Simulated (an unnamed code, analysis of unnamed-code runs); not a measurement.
## V_O (F centre) in MgO (Fm-3m), charge +1

Wanted: the geometry of V_O (F centre) at charge +1 in MgO (Fm-3m), and the states that it brings. We take a cell of 64 host atoms with 1 O taken out.

Method: plane-wave PAW DFT, PBEsol; relaxation and single points of a defect supercell at fixed charge in a uniform background, in the unnamed code.

### Step 1. Set-up

The cell holds 63 atoms: 32 Mg and 31 O. Its edges and angles: a = 8.429 Å, b = 8.429 Å, c = 8.429 Å, α = 90.0°, β = 90.0°, γ = 90.0°. It derives from MgO (space group Fm-3m). Nearest the centre at fractional (0.250, 0.500, 0.500): Mg12 at 2.11 Å, Mg19 at 2.11 Å, Mg25 at 2.11 Å, Mg56 at 2.11 Å, Mg28 at 2.11 Å, Mg27 at 2.11 Å, O14 at 2.98 Å, O8 at 2.98 Å. The cell carries charge +1.

Structure file:

```xyz
63
Lattice="8.4288 0.0000 0.0000 0.0000 8.4288 0.0000 0.0000 0.0000 8.4288" Properties=species:S:1:pos:R:3 pbc="T T T"
Mg    0.0000    0.0000    0.0000
Mg    0.0000    2.1072    2.1072
Mg    2.1072    0.0000    2.1072
Mg    2.1072    2.1072    0.0000
O     0.0000    0.0000    2.1072
O     0.0000    2.1072    0.0000
O     2.1072    0.0000    0.0000
O     2.1072    2.1072    2.1072
Mg    0.0000    0.0000    4.2144
Mg    0.0000    2.1072    6.3216
Mg    2.1072    0.0000    6.3216
Mg    2.1072    2.1072    4.2144
O     0.0000    0.0000    6.3216
O     0.0000    2.1072    4.2144
O     2.1072    0.0000    4.2144
O     2.1072    2.1072    6.3216
Mg    0.0000    4.2144    0.0000
Mg    0.0000    6.3216    2.1072
Mg    2.1072    4.2144    2.1072
Mg    2.1072    6.3216    0.0000
O     0.0000    4.2144    2.1072
O     0.0000    6.3216    0.0000
O     2.1072    4.2144    0.0000
O     2.1072    6.3216    2.1072
Mg    0.0000    4.2144    4.2144
Mg    0.0000    6.3216    6.3216
Mg    2.1072    4.2144    6.3216
Mg    2.1072    6.3216    4.2144
O     0.0000    4.2144    6.3216
O     0.0000    6.3216    4.2144
O     2.1072    6.3216    6.3216
Mg    4.2144    0.0000    0.0000
Mg    4.2144    2.1072    2.1072
Mg    6.3216    0.0000    2.1072
Mg    6.3216    2.1072    0.0000
O     4.2144    0.0000    2.1072
O     4.2144    2.1072    0.0000
O     6.3216    0.0000    0.0000
O     6.3216    2.1072    2.1072
Mg    4.2144    0.0000    4.2144
Mg    4.2144    2.1072    6.3216
Mg    6.3216    0.0000    6.3216
Mg    6.3216    2.1072    4.2144
O     4.2144    0.0000    6.3216
O     4.2144    2.1072    4.2144
O     6.3216    0.0000    4.2144
O     6.3216    2.1072    6.3216
Mg    4.2144    4.2144    0.0000
Mg    4.2144    6.3216    2.1072
Mg    6.3216    4.2144    2.1072
Mg    6.3216    6.3216    0.0000
O     4.2144    4.2144    2.1072
O     4.2144    6.3216    0.0000
O     6.3216    4.2144    0.0000
O     6.3216    6.3216    2.1072
Mg    4.2144    4.2144    4.2144
Mg    4.2144    6.3216    6.3216
Mg    6.3216    4.2144    6.3216
Mg    6.3216    6.3216    4.2144
O     4.2144    4.2144    6.3216
O     4.2144    6.3216    4.2144
O     6.3216    4.2144    4.2144
O     6.3216    6.3216    6.3216
```

Screening for the image-charge correction: ε∞ = 3.25, ε0 = 10.37, from a response run on this crystal (DFPT, PBEsol) at that run's own cell.

The cell's shortest repeat is 8.4 Å.

Spin is on, and the cell's moment is fixed at 1 μB.

### Step 2. Relaxing the atoms, PBEsol

Random displacements of about 0.05 Å break the site symmetry at the start, so that the relaxation can reach a distorted minimum if there is one. Forces are taken at the zone centre alone. The cell holds 1 electron fewer than the neutral one, with a uniform background that keeps it neutral on the whole. The electron count is odd, so at least one spin is unpaired; this run locks the moment at 1 μB.

qp1_M1.relax_smeared/input.yaml

```yaml
crystal:
  lattice:
    - [4.2144038, 0.0, 0.0]
    - [0.0, 4.2144038, 0.0]
    - [0.0, 0.0, 4.2144038]
  atoms:
    - { symbol: Mg, position: [0.0, 0.0, 0.0] }
    - { symbol: Mg, position: [0.0, 0.5, 0.5] }
    - { symbol: Mg, position: [0.5, 0.0, 0.5] }
    - { symbol: Mg, position: [0.5, 0.5, 0.0] }
    - { symbol: O, position: [0.0, 0.0, 0.5] }
    - { symbol: O, position: [0.0, 0.5, 0.0] }
    - { symbol: O, position: [0.5, 0.0, 0.0] }
    - { symbol: O, position: [0.5, 0.5, 0.5] }
  supercell: [2, 2, 2]
  defects: [{ vacancy: 30 }]
total_charge: 1
basis:
  ecutwfc: 420
  xc_grid: 2
hamiltonian:
  xc: pbesol
kpoints:
  mp_grid: { grid: [1, 1, 1] }
magnetization:
  spin_polarized: true
  initial_magnetization: 1
  spin_locking: { lock_magnetization: hard }
scf:
  occupations: { method: fermi_dirac, width: 0.01 }
  max_iter: 60
output:
  forces: true
  charged_corrections: { epsilon: 3.25, static_epsilon: 10.37 }
relax:
  f_tol: 0.01
  max_steps: 80
  random_displacement: { amplitude: 0.05, seed: 7 }
checkpoint:
  write: "../qp1_M1.relax_smeared.run"
  compress: false
  write_wavefunctions: true
  write_every: 100000
```

Command:

```bash
$ dft run input.yaml --threads 4 --pin off --max-ram 7536MiB --backend cpu --events-out ev --progress --plain --runs-dir out
```

Numbers of over 12 decimals in the logs are rounded to 6 here.

Log:

```text
[... repeated set-up lines and file paths are left out, and long positions are rounded to six places ...]
Engine: dft, x86_64-unknown-linux-gnu
Pseudopotentials: kind: paw
Pseudopotential: Mg, paw, valence charge 10, recommended cutoff 420 eV (normal), Mg.paw
Pseudopotential: O, paw, valence charge 6, recommended cutoff 420 eV (normal), O.paw
Functional definition: PBEsol
  exchange = pbesol_x
  correlation = pbesol_c
Crystal: 63 atoms, lattice volume = 598.823 Å³
Basis set: ecut = 420 eV, 11753 PW (Γ), exchange–correlation on 120×120×120 points (8 copies of the dense FFT grid, shifted against one another)
Bands: 316, of which v1, the nominal top of the filled ones, is band 253 counted from 1 (252 counted from 0)
Symmetry: 1 space group operations
k-points: 1
Non-local potential: Mg, projectors of the file, l = 0: 3, l = 1: 2, l = 2: 1
Non-local potential: O, projectors of the file, l = 0: 2, l = 1: 2, l = 2: 1
PAW form: soft (Blöchl's): semilocal exchange-correlation on the pseudo side does not see the compensation charge
PAW frozen core: Mg, regenerated for the run's functional, and the local potential with it (the file was generated under x = pbe(κ = 0.804, μ = 0.219515), c = pbe(β = 0.066725))
PAW frozen core: O, regenerated for the run's functional, and the local potential with it (the file was generated under x = pbe(κ = 0.804, μ = 0.219515), c = pbe(β = 0.066725))
PAW one-centre angular grid: Mg, 110 points (default); XC on 64 Gauss nodes
PAW one-centre angular grid: O, 110 points (default); XC on 64 Gauss nodes
Initial density: superposition of atomic densities (chi_scale 0.1, normalization cell, long waves kept (reshape's long-wave potential 0.36 eV rms))
Starting moments: Σ|m| = 1 μB on 63 of 63 sites
Initial wavefunctions: pseudopotential atomic-orbital guess
Functional: x = pbesol(κ = 0.804, μ = 0.123457), c = pbesol(β = 0.046)
SCF iter   1: F=—  HF=-78674.350435 eV  |F-HF|=—  |Δ(HF+E_count)|=         —  Δρ=3.95e-2 (↑3.64e-2 ↓3.95e-2)  dr2=1.78e1  dr2_m=7.49e-2  M=1.000 μB ∫|m|=1.026 μB  β_m=0.30  ethr=3.10e-3  ⟨swp⟩=6.0  Hψ=2374  notcnv=0  defer=14
preconditioner: auto → Resta (q_TF=auto, 2.652 Å⁻¹)  ε∞=3.5  [insulator: Δε(μ)=0.928 eV  Ē_g=15.223 eV  σ=0.010 eV  W_gap=1.00  n_scr=178 (ndim 8)  ℏωp=23.9 eV  f_vac=0.000  D(μ)=0.00/eV (n_scr^D=0)  ε∞_Penn≈3.5]
spin=Collinear: Resta preconditioning applied to the charge; magnetization (m = ρ↑ − ρ↓) channel mixes plain (no charge-response kernel on spin).
SCF iter   2: F=—  HF=-78672.109492 eV  |F-HF|=—  |Δ(HF+E_count)|=    2.24e0  Δρ=2.73e-2 (↑2.51e-2 ↓2.73e-2)  dr2=9.10e0  dr2_m=4.16e-2  M=1.000 μB ∫|m|=1.032 μB  β_m=0.62  ethr=3.10e-3  ⟨swp⟩=2.0  Hψ=737  notcnv=0  defer=116
SCF iter   3: F=—  HF=-78671.508476 eV  |F-HF|=—  |Δ(HF+E_count)|=   6.01e-1  Δρ=4.70e-3 (↑4.70e-3 ↓4.70e-3)  dr2=3.16e-1  dr2_m=8.84e-4  M=1.000 μB ∫|m|=1.048 μB  β_m=0.69  ethr=1.80e-3  ⟨swp⟩=2.0  Hψ=964  notcnv=0  defer=118
SCF iter   4: F=—  HF=-78671.567467 eV  |F-HF|=—  |Δ(HF+E_count)|=   5.90e-2  Δρ=1.61e-3 (↑1.50e-3 ↓1.61e-3)  dr2=5.16e-2  dr2_m=7.72e-5  M=1.000 μB ∫|m|=1.050 μB  β_m=0.68  ethr=6.27e-5  ⟨swp⟩=2.0  Hψ=888  notcnv=0  defer=118
SCF iter   5: F=—  HF=-78671.567022 eV  |F-HF|=—  |Δ(HF+E_count)|=   4.46e-4  Δρ=4.24e-4 (↑4.16e-4 ↓4.24e-4)  dr2=2.46e-3  dr2_m=1.38e-5  M=1.000 μB ∫|m|=1.050 μB  β_m=0.80  ethr=1.02e-5  ⟨swp⟩=2.5  Hψ=766  notcnv=0  defer=118
SCF iter   6: F=—  HF=-78671.568765 eV  |F-HF|=—  |Δ(HF+E_count)|=   1.74e-3  Δρ=2.54e-4 (↑2.49e-4 ↓2.54e-4)  dr2=1.05e-3  dr2_m=7.17e-7  M=1.000 μB ∫|m|=1.049 μB  β_m=0.69  ethr=4.87e-7  ⟨swp⟩=2.0  Hψ=772  notcnv=0  defer=118
SCF iter   7: F=—  HF=-78671.568617 eV  |F-HF|=—  |Δ(HF+E_count)|=   1.49e-4  Δρ=3.17e-5 (↑3.17e-5 ↓3.17e-5)  dr2=1.42e-5  dr2_m=4.19e-8  M=1.000 μB ∫|m|=1.049 μB  β_m=0.81  ethr=2.07e-7  ⟨swp⟩=2.0  Hψ=764  notcnv=0  defer=118
SCF iter   8: F=-78671.568628 eV  HF=-78671.568629 eV  |F-HF|=3.13e-7  |Δ(HF+E_count)|=   1.18e-5  Δρ=1.18e-5 (↑1.17e-5 ↓1.18e-5)  dr2=2.25e-6  dr2_m=5.41e-9  M=1.000 μB ∫|m|=1.049 μB  ethr=4.95e-10  ⟨swp⟩=4.0  Hψ=1716  notcnv=0
SCF 1 converged in 8 iterations: F = -78671.568628 eV  dr2 = 2.25e-6
  greatest PAW one-centre occupation: 1.000 electrons in one spin orbital (limit 2), on the Mg atom at site 32 (counted from 0), in its partial waves of l = 0
relax step   1: F+E_penalty+E_count = -78671.56862823 eV  Δ(F+E_penalty+E_count) = +0.000e0 eV  max|allowed force component| = 2.056e0 eV/Å  Δτ_max = 0.0000 Å  (8 SCF iters, dr2 threshold 2.50e-6 eV, accepted)
[... the SCF cycles and remarks between the steps are left out from here to the last step ...]
relax step   2: F+E_penalty+E_count = -78672.70137131 eV  Δ(F+E_penalty+E_count) = -1.133e0 eV  max|allowed force component| = 6.048e-1 eV/Å  Δτ_max = 0.1114 Å  (5 SCF iters, dr2 threshold 1.00e-4 eV, accepted)
relax step   3: F+E_penalty+E_count = -78673.04051016 eV  Δ(F+E_penalty+E_count) = -3.391e-1 eV  max|allowed force component| = 1.172e-2 eV/Å  Δτ_max = 0.0545 Å  (5 SCF iters, dr2 threshold 2.29e-5 eV, accepted)
relax step   4: F+E_penalty+E_count = -78673.04051768 eV  Δ(F+E_penalty+E_count) = -7.526e-6 eV  max|allowed force component| = 1.172e-2 eV/Å  Δτ_max = 0.0000 Å  (4 SCF iters, accepted)
SCF iter   1: F=—  HF=-78673.040822 eV  |F-HF|=—  |Δ(HF+E_count)|=         —  Δρ=8.02e-5 (↑7.33e-5 ↓8.02e-5)  dr2=1.12e-4  dr2_m=2.55e-7  M=1.000 μB ∫|m|=1.041 μB  β_m=0.30  ethr=2.08e-7  ⟨swp⟩=4.5  Hψ=1285  notcnv=0  defer=118
SCF iter   2: F=—  HF=-78673.040798 eV  |F-HF|=—  |Δ(HF+E_count)|=   2.38e-5  Δρ=5.71e-5 (↑5.24e-5 ↓5.71e-5)  dr2=5.67e-5  dr2_m=1.27e-7  M=1.000 μB ∫|m|=1.041 μB  β_m=0.65  ethr=2.22e-8  ⟨swp⟩=1.0  Hψ=728  notcnv=0  defer=118
SCF iter   3: F=—  HF=-78673.040684 eV  |F-HF|=—  |Δ(HF+E_count)|=   1.15e-4  Δρ=1.10e-5 (↑1.06e-5 ↓1.10e-5)  dr2=2.15e-6  dr2_m=1.09e-9  M=1.000 μB ∫|m|=1.041 μB  β_m=0.59  ethr=1.12e-8  ⟨swp⟩=2.0  Hψ=955  notcnv=0  defer=118
SCF iter   4: F=—  HF=-78673.040683 eV  |F-HF|=—  |Δ(HF+E_count)|=   3.89e-7  Δρ=3.16e-6 (↑3.14e-6 ↓3.16e-6)  dr2=1.55e-7  dr2_m=4.68e-10  M=1.000 μB ∫|m|=1.041 μB  β_m=0.79  ethr=4.25e-10  ⟨swp⟩=2.0  Hψ=763  notcnv=0  defer=118
SCF iter   5: F=-78673.040683 eV  HF=-78673.040683 eV  |F-HF|=1.01e-8  |Δ(HF+E_count)|=   3.58e-8  Δρ=1.02e-6 (↑9.28e-7 ↓1.02e-6)  dr2=1.63e-8  dr2_m=2.81e-11  M=1.000 μB ∫|m|=1.041 μB  ethr=1.98e-11  ⟨swp⟩=3.0  Hψ=1650  notcnv=0
SCF 5 converged in 5 iterations: F = -78673.040683 eV  dr2 = 1.63e-8
relax step   5: F+E_penalty+E_count = -78673.04068321 eV  Δ(F+E_penalty+E_count) = -1.655e-4 eV  max|allowed force component| = 7.637e-4 eV/Å  Δτ_max = 0.0015 Å  (5 SCF iters, accepted)
NSCF: frozen V_eff on 1 k-points
the band table was solved once a step of the walk had ended and its energy, with any forces and stress, was formed, with the checks that follow a solve (2397 applications of the Hamiltonian). They found nothing against the state; [...]
SCF converged after 5 iterations
Magnetization: 1.0000 μB (253.0000 up, 252.0000 down)
Absolute magnetization: 1.0408 μB (∫|ρ↑−ρ↓|, with the PAW one-centre terms)
Spin contamination: 0.0023 ħ² per cell (⟨S²⟩ above its minimum at these occupations)
Per-site moments (μB) at R_I (Å): [(0.000296861, 0.866919), (6.682737226578182e-5, 0.868985), (0.00119611, 0.863685), [... 60 left out ...]
Free energy (F): -78673.040683 eV
Harris-Foulkes:  -78673.040683 eV  (|F-HF|=1.01e-8)
Internal energy: -78673.040683 eV  (E = F + TS)
E sigma→0 (E₀):  -78673.040683 eV
Fermi energy:    10.265737 (↑ 11.300629, ↓ 9.376619) eV
--- Per-component energies (eV) ---
  E_band       = -9420.346559
  E_kinetic    = 7969.904998
  E_local      = -51792.250392  (includes V_loc(G=0)·N_el)
  E_nonlocal   = 4550.583237
  E_hartree    = 17977.036502
  E_xc         = -3241.362690
  E_vxc        = -4176.590466  (∫ρ·V_xc dr)
  E_paw        = -13706.593566  (= ΣΔE_a)
  E_vpaw       = -1926.153874  (= ΣTr[D̂ρ^β])
  E_aug_tail   = 0.077838  (compensation charges beyond the density's cutoff)
  E_ewald      = -40433.414129
  E_core_change = 2.977518  (= ΣΔE_core)
  E_smearing   = -0.000000  (= −TS)
  E_closure    = -0.000000  (closes the sum)
  E_deformation_potential = 18.156218  (in the stress; not in F)
  Σ components = -78673.040683   (vs F -78673.040683, Δ=0.00e0)
--- Forces (eV/Å), atoms counted from 1 ---
  atom   1  Mg    -0.00001086     0.00002419     0.00002356
  atom   2  Mg    -0.00007316     0.00001244    -0.00010400
  [... 5 atoms left out ...]
  atom   8  O      0.00009734     0.00030975     0.00035219
  [... 3 atoms left out ...]
  atom  12  Mg    -0.00012492     0.00076498     0.00011822
  [... 1 atom left out ...]
  atom  14  O      0.00022989     0.00019727    -0.00004743
  [... 4 atoms left out ...]
  atom  19  Mg    -0.00010195     0.00003357     0.00067253
  [... 4 atoms left out ...]
  atom  24  O     -0.00004420    -0.00040979     0.00034300
  atom  25  Mg     0.00071655     0.00009457    -0.00000454
  [... 1 atom left out ...]
  atom  27  Mg    -0.00013769    -0.00000458    -0.00075246
  atom  28  Mg    -0.00006291    -0.00061792     0.00005911
  [... 2 atoms left out ...]
  atom  31  O      0.00007828    -0.00040947    -0.00044737
  [... 24 atoms left out ...]
  atom  56  Mg    -0.00070217    -0.00004019     0.00012505
  [... 7 atoms left out ...]
  max |Σ_I F_I| component: 8.34e-5 eV/Å
--- Charged-cell corrections in eV (Makov–Payne, q = +1.000 e, ε = 10.370) ---
  F (periodic)     = -78673.040683  (uncorrected; the corrections below are reported, never added to it)
  E_corr1          = +0.233712  (monopole, q²α_M/2εL)
  F Makov-Payne    = -78672.806971  (F + E_corr1; no measured alignment; for a localised charge, not one spread in a band: unchecked)
  no potential alignment in this run, which stands beside a crystal: run the host's input off dft write-host-input, and read the two finished runs by dft place-levels (neither reads a slab, a wire or a sheet, whose cell leaves a vacuum)
--- Band table (eV) ---
  k-point 0 ↑: bands = ["-64.1431", "-64.1415", "-64.1415", "-64.1415", [... 308 left out ...] "19.9081", "19.9081", "19.9081", "20.0061"]
  k-point 0 ↓: bands = ["-64.1342", "-64.1326", "-64.1326", "-64.1326", [... 308 left out ...] "19.9196", "19.9196", "19.9196", "20.0845"]
--- Relaxed structure (5 steps of the walk, 5 accepted, 0 SCFs on fresh bases) ---
  F+E_penalty+E_count = -78673.04068321 eV   max|allowed force component| = 7.637e-4 eV/Å
  atoms:
    - { symbol: Mg, position: [-0.000158, -0.000731, -0.000147] }
    - { symbol: Mg, position: [0.000435, 0.249199, 0.249785] }
    [... 5 atoms left out ...]
    - { symbol: O, position: [0.250503, 0.251906, 0.252490] }
    [... 3 atoms left out ...]
    - { symbol: Mg, position: [0.250506, 0.237561, 0.499852] }
    [... 1 atom left out ...]
    - { symbol: O, position: [0.003143, 0.251908, 0.499854] }
    [... 4 atoms left out ...]
    - { symbol: Mg, position: [0.250505, 0.499268, 0.238146] }
    [... 4 atoms left out ...]
    - { symbol: O, position: [0.250505, 0.746632, 0.252491] }
    - { symbol: Mg, position: [-0.011202, 0.499267, 0.499853] }
    [... 1 atom left out ...]
    - { symbol: Mg, position: [0.250506, 0.499269, 0.761561] }
    - { symbol: Mg, position: [0.250504, 0.760975, 0.499853] }
    [... 2 atoms left out ...]
    - { symbol: O, position: [0.250503, 0.746632, 0.747217] }
    [... 24 atoms left out ...]
    - { symbol: Mg, position: [0.512212, 0.499269, 0.499852] }
    [... 7 atoms left out ...]
```

Wall time 25 s (4 threads of AMD EPYC 7B13 (Zen 3), shared host); peak memory 1.4 GiB; 96 s of CPU time.

The steps of the relaxation:

| step | energy less that of the first step (eV) | largest force component (eV/Å) |
| --- | --- | --- |
| 1 | 0.0000 | 2.0562 |
| 2 | -1.1327 | 0.6048 |
| 3 | -1.4719 | 0.0117 |
| 4 | -1.4719 | 0.0117 |
| 5 | -1.4721 | 0.0008 |

The atoms that moved most (Å, from the sites as typed, ahead of the random displacement, the mean shift of all atoms taken out):

| atom | dx | dy | dz | length |
| --- | --- | --- | --- | --- |
| Mg12 | 0.000 | -0.099 | 0.000 | 0.099 |
| Mg56 | 0.099 | 0.000 | 0.000 | 0.099 |
| Mg27 | 0.000 | 0.000 | 0.099 | 0.099 |
| Mg19 | 0.000 | 0.000 | -0.099 | 0.099 |
| Mg25 | -0.099 | 0.000 | 0.000 | 0.099 |
| Mg28 | 0.000 | 0.099 | 0.000 | 0.099 |
| O14 | 0.022 | 0.022 | 0.000 | 0.031 |
| O45 | -0.022 | 0.022 | 0.000 | 0.031 |

The largest force component ends at 0.0008 eV/Å, within the tolerance of 0.01 eV/Å. The energy fell by 1.47 eV, counted from the randomly displaced start.

Neighbours of the ideal centre at the end:

| atom | distance (Å) |
| --- | --- |
| Mg28 | 2.200 |
| Mg25 | 2.202 |
| Mg27 | 2.205 |
| Mg19 | 2.207 |
| Mg56 | 2.210 |
| Mg12 | 2.212 |
| O30 | 2.941 |
| O31 | 2.943 |
| O29 | 2.945 |
| O24 | 2.945 |
| O21 | 2.946 |
| O61 | 2.947 |
| O14 | 2.950 |
| O60 | 2.951 |
| O16 | 2.952 |
| O52 | 2.952 |

[end of part 1 of 2]

[Logs are printed without paths, hosts, clocks, repeated set-up lines and the standing remarks that a program may print on its own settings, such as how far it seeks lower states.]

[Hosts, paths, dates, database ids (printed as entryN), source tags and the programs' standing remarks are cut or masked in the printed files.]

[A defect's name tells the site on which it was built; relaxed atoms can leave that site.]

[For some hosts the program warned that the k-mesh of the response run may be too coarse for force constants and the static dielectric constant; such warnings are not shown here.]
